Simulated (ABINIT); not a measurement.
MgTe (F-43m): least direct gap against volume

The cell of MgTe (F-43m) is scaled evenly and the response computed anew at each volume, on one mesh.

Cell: a, b, c = 4.571, 4.571, 4.571 Å (primitive vectors), 2 atoms.

Method: ABINIT 10.8.3, PBE, independent particles, k-mesh 9×9×9, Lorentzian half width 0.04 eV.

Launch of the response step: `optic optic.abi`. The series took 17.1 min in all, its band step included, on 4 threads of AMD EPYC (Zen 3) (shared host).

| V/V₀ | V (Å³, primitive cell) | least direct gap (eV) |
| --- | --- | --- |
| 0.94 | 63.47 | 2.688 |
| 0.97 | 65.50 | 2.543 |
| 1.00 | 67.52 | 2.407 |
| 1.03 | 69.55 | ? |
| 1.06 | 71.57 | 2.155 |

For small changes the quantity should be close to linear in ln V.

Working, on the rows shown:

| x = ln(V/V₀) | y = least direct gap |
| --- | --- |
| -0.0618754 | 2.688 |
| -0.0304592 | 2.543 |
| 0 | 2.407 |
| 0.0582689 | 2.155 |

Means: x̄ = -0.0085164, ȳ = 2.4482. Σ(x − x̄)(y − ȳ) = -0.03481, Σ(x − x̄)² = 0.007861. Slope = -0.03481 / 0.007861 = -4.428; intercept = ȳ − slope · x̄ = 2.4105. The line misses the rows shown by at most 0.0035 eV.

Q: What does the fit predict for the withheld row, and how well does it do?

A: At x = 0.029559 the line gives y = 2.2797 eV. The run gave 2.278 eV, so the interpolation is off by 0.0017 eV, 0.3 % of the range in the table.

Between the rows on either side of x = 0 the slope is (2.278 − 2.543) / (0.029559 − (-0.030459)) = -4.415. That is a volume deformation potential of -4.4 eV: the least direct gap on this mesh widens by 44 meV for each per cent of compression. PBE gaps are as a rule too small. Spin-orbit coupling is left out.
